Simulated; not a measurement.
# Cu_Zn in ZnS (F-43m), charge +1, part 2 of 2

Wanted: the geometry of Cu_Zn at charge +1 in ZnS (F-43m), and the states that it brings. We take a cell of 54 host atoms with 1 Zn taken out and 1 Cu put in.

Plane-wave PAW DFT, r2SCAN; relaxation and single points of a defect supercell at fixed charge in a uniform background.

So far: Starting point; Relaxation, r2SCAN.

## 3. Single point

Level of this step: plane-wave PAW DFT, r2SCAN; single point of a charged defect supercell on the structure relaxed with r2SCAN; PAW set soft_1.

The relaxed structure is kept and the sampling changed to a 2×2×2 shifted mesh. This run also reports how far each state near the gap is spread.

The sampling is now a 2×2×2 shifted mesh.

qp1.point/input.yaml reads:

```yaml
crystal:
  checkpoint: "../qp1.relax_smeared.run"
  host: checkpoint
total_charge: 1
basis:
  ecutwfc: 500
  xc_grid: 2
hamiltonian:
  xc: r2scan
  pseudopotentials: { kind: paw, paw: { folder: soft_1 } }
kpoints:
  mp_grid: { grid: [2, 2, 2], shift: [0.5, 0.5, 0.5] }
scf:
  occupations: { method: fermi_dirac, width: 0.01 }
  max_iter: 80
output:
  forces: true
  eigenvalues: true
  charged_corrections:
    epsilon: 6.09
    static_epsilon: 9.21
    defect_position: [0.666667, 0.333333, 0.666667]
  eigenstates: { localisation: true }
  populations: true
  band_densities: [{ bands: [v1, v1] }, { bands: [c1, c1] }]
  write_density: true
  write_potential: true
  volumetric_format: npy
checkpoint:
  read: "../qp1.relax_smeared.run"
  write: "../qp1.point.run"
  compress: false
  write_wavefunctions: false
  write_every: 100000
```

Command:

```bash
$ dft run input.yaml --threads 4 --pin off --max-ram 15073MiB --backend cpu --events-out ev --progress --plain --runs-dir out
```

Numbers of over 12 decimals in the logs are rounded to 6 here.

Log:

```text
[...]
crystal.checkpoint: the structure is that of <dir>, a `relax` run, at its step 6: its result, under r2scan at a charge of 1 e; 54 atoms read, 0 with a starting moment; crystal.structure_sha256 for this input is
[...]
Crystal: 54 atoms, lattice volume = 1057.178 Å³
Basis set: ecut = 500 eV, 26813 PW (Γ), exchange–correlation on 180×180×180 points (8 copies of the dense FFT grid, shifted against one another)
Bands: 300, of which v1, the nominal top of the filled ones, is band 246 counted from 1 (245 counted from 0)
Symmetry: 1 space group operations
[...]
k-points: 4 of 8 (time reversal used)
[...]
Stability of the state it starts from, as read at its close in the unpolarized treatment: not read negative (Ritz values of 1 − χ₀K, real part plus size of imaginary part, from 1.0 to 1.1, by its mixing steps under no symmetry)
[...]
SCF iter  20: F=-117612.390768 eV  HF=-117612.390768 eV  |F-HF|=4.24e-8  |Δ(HF+E_count)|=   1.02e-8  Δρ=1.41e-6  dr2=5.12e-8  dr2_τ=1.59e-10  ethr=2.03e-11  ⟨swp⟩=19.2  Hψ=11510  notcnv=0
SCF 1 converged in 20 iterations: F = -117612.390768 eV  dr2 = 5.12e-8
[...]
SCF converged after 20 iterations
Free energy (F): -117612.390768 eV
[...]
Internal energy: -117612.379998 eV  (E = F + TS)
E sigma→0 (E₀):  -117612.385383 eV
Entropy (-TS):   -0.010769 eV (-0.199 meV/atom)
Fermi energy:    5.553184 eV
[...]
--- Forces (eV/Å), atoms counted from 1 ---
  atom   1  Zn     0.01694958     0.02303835     0.01247799
  atom   2  S     -0.02481803    -0.00756370    -0.02179600
  [... 2 atoms left out ...]
  atom   5  Zn     0.02007597     0.04088609     0.00542944
  [... 16 atoms left out ...]
  atom  22  S     -0.00708543    -0.01004410    -0.00493124
  [... 1 atom left out ...]
  atom  24  S     -0.04269460    -0.04256890     0.01933697
  atom  25  Zn     0.04250192     0.00952266     0.01964509
  [... 2 atoms left out ...]
  atom  28  S     -0.03909514     0.01411450    -0.03784390
  [... 6 atoms left out ...]
  atom  35  Zn     0.04033188     0.02198411     0.00829272
  [... 1 atom left out ...]
  atom  37  Zn     0.00925773     0.04162518     0.01865903
  [... 2 atoms left out ...]
  atom  40  S      0.01344881    -0.04072456    -0.03705763
  [... 6 atoms left out ...]
  atom  47  Cu     0.00971329     0.00656354    -0.00162683
  [... 3 atoms left out ...]
  atom  51  Zn     0.01022643     0.02073786     0.03843924
  [... 3 atoms left out ...]
  max |Σ_I F_I| component: 2.17e-4 eV/Å
--- Charged-cell corrections in eV (Makov–Payne, q = +1.000 e, ε = 6.090 of the electrons, 9.210 with the ions) ---
[...]
E_corr1          = +0.335193  (monopole, q²α_M/2εL)
  F Makov-Payne    = n/a  (the rows are of the electrons' constant alone; dft place-levels tells what screens the charge)
[...]
--- Band table (eV) ---
[...]
[... further k-points left out ...]
--- Löwdin populations: 54 sites ---
  site symbol       q [e]
     0     Zn     10.6704
     1      S      7.0877
  [... 2 atoms left out ...]
     4     Zn     10.6711
  [... 16 atoms left out ...]
    21      S      7.0230
  [... 1 atom left out ...]
    23      S      6.9649
    24     Zn     10.6711
  [... 2 atoms left out ...]
    27      S      6.9648
  [... 6 atoms left out ...]
    34     Zn     10.6711
  [... 1 atom left out ...]
    36     Zn     10.6711
  [... 2 atoms left out ...]
    39      S      6.9648
  [... 6 atoms left out ...]
    46     Cu     18.1996
  [... 3 atoms left out ...]
    50     Zn     10.6711
  [... 3 atoms left out ...]
  spilling = 0.010226 (of n_electrons = 492.000000)
--- Band densities, each state counted as filled ---
  window                                       electrons  max residual (eV)  cut levels
  bands: [v1, v1]                               2.000000             3.9e-5           1
  bands: [c1, c1]                               2.000000             3.9e-5           1
```

Wall time 4.5 min (4 threads of Arm Neoverse V1, shared host); peak memory 7.3 GiB; 17 min of CPU time.

Under r2SCAN at a 2×2×2 shifted mesh the largest force component on this structure is 0.06 eV/Å.

States next to the filling edge at the first k-point, on the run's own zero (eigenstates.tsv). The participation number counts the atoms that a state is spread over, of 54; bands count from 0.

```tsv
spin	band	energy (eV)	occupation	participation	largest share on	share
both	239	4.951	2.00	33.6	S14	0.06
both	240	5.037	2.00	32.7	Cu47	0.06
both	241	5.037	2.00	32.7	Cu47	0.06
both	242	5.272	2.00	24.4	Cu47	0.13
both	243	5.272	2.00	24.4	Cu47	0.12
both	244	5.392	2.00	6.3	Cu47	0.34
both	245	5.679	0.00	17.6	Cu47	0.17
both	246	5.680	0.00	17.6	Cu47	0.17
both	247	8.770	0.00	53.1	Zn13	0.02
both	248	9.511	0.00	52.7	Zn13	0.03
both	249	9.656	0.00	52.4	Zn13	0.03
```

Valence electrons by atom (Löwdin), nearest atoms first, with the excess over far atoms of the same element, which can also hold differences between inequivalent host sites (the log counts sites from 0):

```tsv
atom	distance from the centre (Å)	electrons	excess
Cu47	0.01	18.200	-
S22	2.29	7.023	-0.081
S24	2.29	6.965	-0.139
S28	2.29	6.965	-0.139
S40	2.30	6.965	-0.139
Zn25	3.79	10.671	0.001
Zn35	3.79	10.671	0.001
Zn37	3.79	10.671	0.001
```

Valence density in the ac plane at fractional y = 0.333, through the centre, with atoms of Zn and Cu within 0.45 Å of it. It is the smooth field of the valence electrons, not physical close to the nuclei.

Values in e/Å³, 13 rows by 16 columns, each cell a mean:
```
 7  1  0  0  1  8  2  0  0  0  5  5  0  0  0  2
 0  0  0  1  1  0  0  0  1  1  0  0  0  0  1  0
 0  0  0  0  0  0  0  0  0  0  0  0  0  0  0  0
 2  0  0  0  2  4  0  0  0  1  9  1  0  0  0  4
14  1  0  0  2 16  3  0  0  1 22 12  0  0  0  6
 0  0  0  1  1  0  0  0  1  1  0  1  0  1  1  0
 0  0  0  0  0  0  0  0  0  1  0  0  0  0  0  0
 0  0  0  0  1  1  0  0  0  1  1  0  0  0  0  1
14  1  0  0  3 18  2  0  0  1 16  6  0  0  0  9
 2  0  0  1  1  2  1  0  1  1  1  1  0  1  1  1
 0  0  0  1  1  0  0  0  0  1  0  0  0  0  1  0
 0  0  0  0  0  0  0  0  0  0  0  0  0  0  0  0
 9  0  0  0  2 13  1  0  0  1 13  3  0  0  0  7
```
Columns run along a (11.4 Å), rows up along c (11.4 Å). Atoms in or near the plane, at fractional coordinates: Zn at (0.00, 0.00), Zn at (0.00, 0.33), Zn at (0.00, 0.67), Zn at (0.33, 0.00), Zn at (0.33, 0.33), Zn at (0.34, 0.67), Zn at (0.67, 0.00), Zn at (0.67, 0.34), Cu at (0.67, 0.67).

Electrostatic potential energy in the ac plane at fractional y = 0.333, through the centre, with atoms of Zn and Cu within 0.45 Å of it. With pseudopotentials it is smooth inside the atoms' cores, unlike the true potential.

Ten even steps from '_' (-60 eV) to '@' (10 eV), each cell a mean:
```
__..==%%@@@@@@@@%%++..__::**@@@@@@@@@@##==____--##@@@@@@@@@@**::
++++**%%@@%%##%%%%%%##++++##@@@@%%##%%%%%%**==++%%@@%%%%##%%@@##
@@@@@@@@@@@@##**##%%@@@@@@@@@@@@%%****##@@@@@@@@@@@@@@%%**##%%@@
@@@@@@@@@@@@@@%%%%%%@@@@@@@@@@@@@@%%##%%@@@@@@@@@@@@@@@@%%%%%%@@
@@@@@@@@@@@@@@@@@@@@@@@@@@@@@@@@@@@@@@@@@@@@@@@@@@@@@@@@@@@@@@@@
@@@@@@@@@@@@@@@@%%%%%%@@@@@@@@@@@@@@@@%%%%%%@@@@@@@@@@@@@@%%##%%
==##@@@@@@@@@@%%**----++%%@@@@@@@@@@%%++::--**@@@@@@@@@@@@##==::
__::##@@@@@@@@@@**::____==%%@@@@@@@@%%++____..++@@@@@@@@@@##--__
__..++%%@@@@@@@@%%++..__::**@@@@@@@@@@%%==____--##@@@@@@@@@@**::
++++**%%@@%%##%%%%%%##++++##@@@@%%##%%%%%%**++**%%@@%%####%%%%##
@@@@@@@@@@%%##**##@@@@@@@@@@@@@@%%##**##@@@@@@@@@@@@@@##**##%%@@
@@@@@@@@@@@@%%%%%%%%@@@@@@@@@@@@@@%%%%%%@@@@@@@@@@@@@@@@%%##%%@@
@@@@@@@@@@@@@@@@@@@@@@@@@@@@@@@@@@@@@@@@@@@@@@@@@@@@@@@@@@@@@@@@
@@@@@@@@@@@@@@@@%%##%%@@@@@@@@@@@@@@@@%%##%%@@@@@@@@@@@@@@%%##%%
==##@@@@@@@@@@%%**----++%%@@@@@@@@@@%%==::--**%%@@@@@@@@@@##--::
__::##@@@@@@@@@@**..____==%%@@@@@@@@%%==____..++%%@@@@@@@@##--__
__..++%%@@@@@@@@%%++..__::**@@@@@@@@@@##--____--##@@@@@@@@@@**::
++++**%%@@%%##%%%%%%##++++##@@@@%%##%%@@%%**++**%%@@%%%%##%%@@%%
@@@@@@@@@@%%##**##@@@@@@@@@@@@@@%%##**%%@@@@@@@@@@@@@@%%**##%%@@
@@@@@@@@@@@@@@%%%%%%@@@@@@@@@@@@@@%%%%%%@@@@@@@@@@@@@@@@%%%%%%@@
@@@@@@@@@@@@@@@@@@@@@@@@@@@@@@@@@@@@@@@@@@@@@@@@@@@@@@@@@@@@@@@@
@@@@@@@@@@@@@@@@%%%%%%@@@@@@@@@@@@@@@@%%%%%%@@@@@@@@@@@@@@%%%%%%
==##@@@@@@@@@@%%**----++%%@@@@@@@@@@%%++::--**%%@@@@@@@@@@##==::
__::##@@@@@@@@@@**::____==%%@@@@@@@@%%==____..++%%@@@@@@@@##--__
```
Columns run along a (11.4 Å; values clipped at the 3rd and 97th percentile), rows up along c (11.4 Å). Atoms in or near the plane, at fractional coordinates: Zn at (0.00, 0.00), Zn at (0.00, 0.33), Zn at (0.00, 0.67), Zn at (0.33, 0.00), Zn at (0.33, 0.33), Zn at (0.34, 0.67), Zn at (0.67, 0.00), Zn at (0.67, 0.34), Cu at (0.67, 0.67).

From the caveats of place-levels on the r2SCAN run of this state at a 2×2×2 shifted mesh, each cut to its opening words:

- charge +1: it parts from the run at its places by a charge that spreads by about 1.6 Å along one vector (1.6 Å or more is wide), by the spins about the atoms, where the [...]
- charge +1: a band-filling correction moves a carrier to the host's band edge, which changes its energy by -0.102 eV
- charge +1: its alignment with the host at atomic sites is doubtful: the mean over the far sites moves by -0.0757 eV from their farther parts to their nearer, more than [...]

## 4. Outcome

```
charge                                                                 : +1
total moment                                                           : none, the run has no spin polarisation
energy gained in the first finished relaxation of this state as set up : 0.63 eV, from the randomly displaced start
largest displacement from the ideal sites                              : 0.04 Å
neighbours of Cu47                                                     : S 2.29, S 2.30, S 2.30, S 2.30, Zn 3.79, Zn 3.79, Zn 3.79, Zn 3.80, Zn 3.80, Zn 3.80, Zn 3.80, Zn 3.80, Zn 3.80, Zn 3.80 Å
move of Cu47 off its site                                              : 0.01 Å
states at the filling edge                                             : filled in part
```

What this shows: At charge +1 the cell relaxes by 0.63 eV from its start (a figure that depends in part on that start) in its first finished relaxation; after the last one (r2SCAN) atoms stand up to 0.04 Å from the ideal sites. place-levels (r2SCAN) holds charge +1 at 0 μB (lowest) and 2 μB (0.01 eV over the lowest), and puts (+1/0) at 0.00 eV (with band filling) above the valence top, with a gap of 2.70 eV. The energy fell by 0.626 eV from the randomly displaced start; against the sites as typed, S28 ends farthest off, by 0.04 Å. Against a neutral run at the same places, place-levels reads the difference in charge as wide (1.64 Å where it is widest against the cell, wide from 1.62 Å); the carrier so read can be that of either run. Under r2SCAN at a 2×2×2 shifted mesh, some levels at the filling edge are filled in part, under a smearing of 0.01 eV. Under r2SCAN at a 2×2×2 shifted mesh, the place-levels run that reads this state adds a band-filling term of -0.10 eV, which it does where it finds carriers beyond a band edge of the host. Fixed occupations did not converge here, and a width of 0.01 eV did. Keep in mind: r2SCAN makes the gap too small and tends to spread out bound carriers.

[Logs are printed without paths, hosts, clocks, repeated set-up lines and the standing remarks that a program may print on its own settings, such as how far it seeks lower states.]

[Hosts, paths, dates, database ids (printed as entryN), source tags and the programs' standing remarks are cut or masked in the printed files.]

[A defect's name tells the site on which it was built; relaxed atoms can leave that site.]

[For some hosts the program warned that the k-mesh of the response run may be too coarse for force constants and the static dielectric constant; such warnings are not shown here.]
